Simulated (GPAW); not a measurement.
# Calculated records

```cif
data_p
_symmetry_space_group_name_H-M 'P 1'
_symmetry_Int_Tables_number 1
_cell_length_a 4.3793
_cell_length_b 3.3164
_cell_length_c 17.1308
_cell_angle_alpha 90.000
_cell_angle_beta 90.000
_cell_angle_gamma 90.000
_cell_volume 248.80
loop_
_atom_site_label
_atom_site_type_symbol
_atom_site_fract_x
_atom_site_fract_y
_atom_site_fract_z
_atom_site_occupancy
P1 P 0.41941 0.00000 0.56199 1
P2 P 0.08059 0.50000 0.56199 1
P3 P 0.91941 0.50000 0.43801 1
P4 P 0.58059 0.00000 0.43801 1
_calc_subject 'Monolayer P: surface electronic structure'
_calc_method 'DFT, PBEsol, PAW datasets of GPAW, plane waves, scalar-relativistic'
_calc_program 'GPAW 26.7.0'
_calc_settings_of_one_run 'cutoff 420 eV, 6×8×1 k-mesh, Fermi-Dirac occupations, smearing width 0.02 eV, gpaw pw, DOS method Gaussian, spectral half width 0.08 eV, supercell matrix ([1, 0, 0], [0, 1, 0], [0, 0, 1]), primitive lattice ([4.3793, 0.0, 0.0], [0.0, 3.3164, 0.0], [0.0, 0.0, 17.130768]) Å, weights of the smooth orbitals' Fourier coefficients, renormalised'
_calc_cost '3 runs, 51 s in all on 4 MPI ranks of Intel Xeon Platinum 8488C (Sapphire Rapids), shared host (the runs of this entry)'
_calc_notes 'The affinity uses the Kohn–Sham gap, which is too small, so the true affinity is lower and the true ionisation potential usually higher.'
_calc_ionisation_potential '4.90 eV'
_calc_electron_affinity_kohn_sham '4.22 eV'
```

[Logs are printed without paths, hosts, clocks, repeated set-up lines and the standing remarks that a program may print on its own settings, such as how far it seeks lower states.]

[Hosts, paths, dates, database ids (printed as entryN), source tags and the programs' standing remarks are cut or masked in the printed files.]

[Maps of the electrostatic potential energy from the unnamed code leave out the sawtooth potential of an applied field or a dipole correction, so their vacuum need not be flat; work functions include it.]
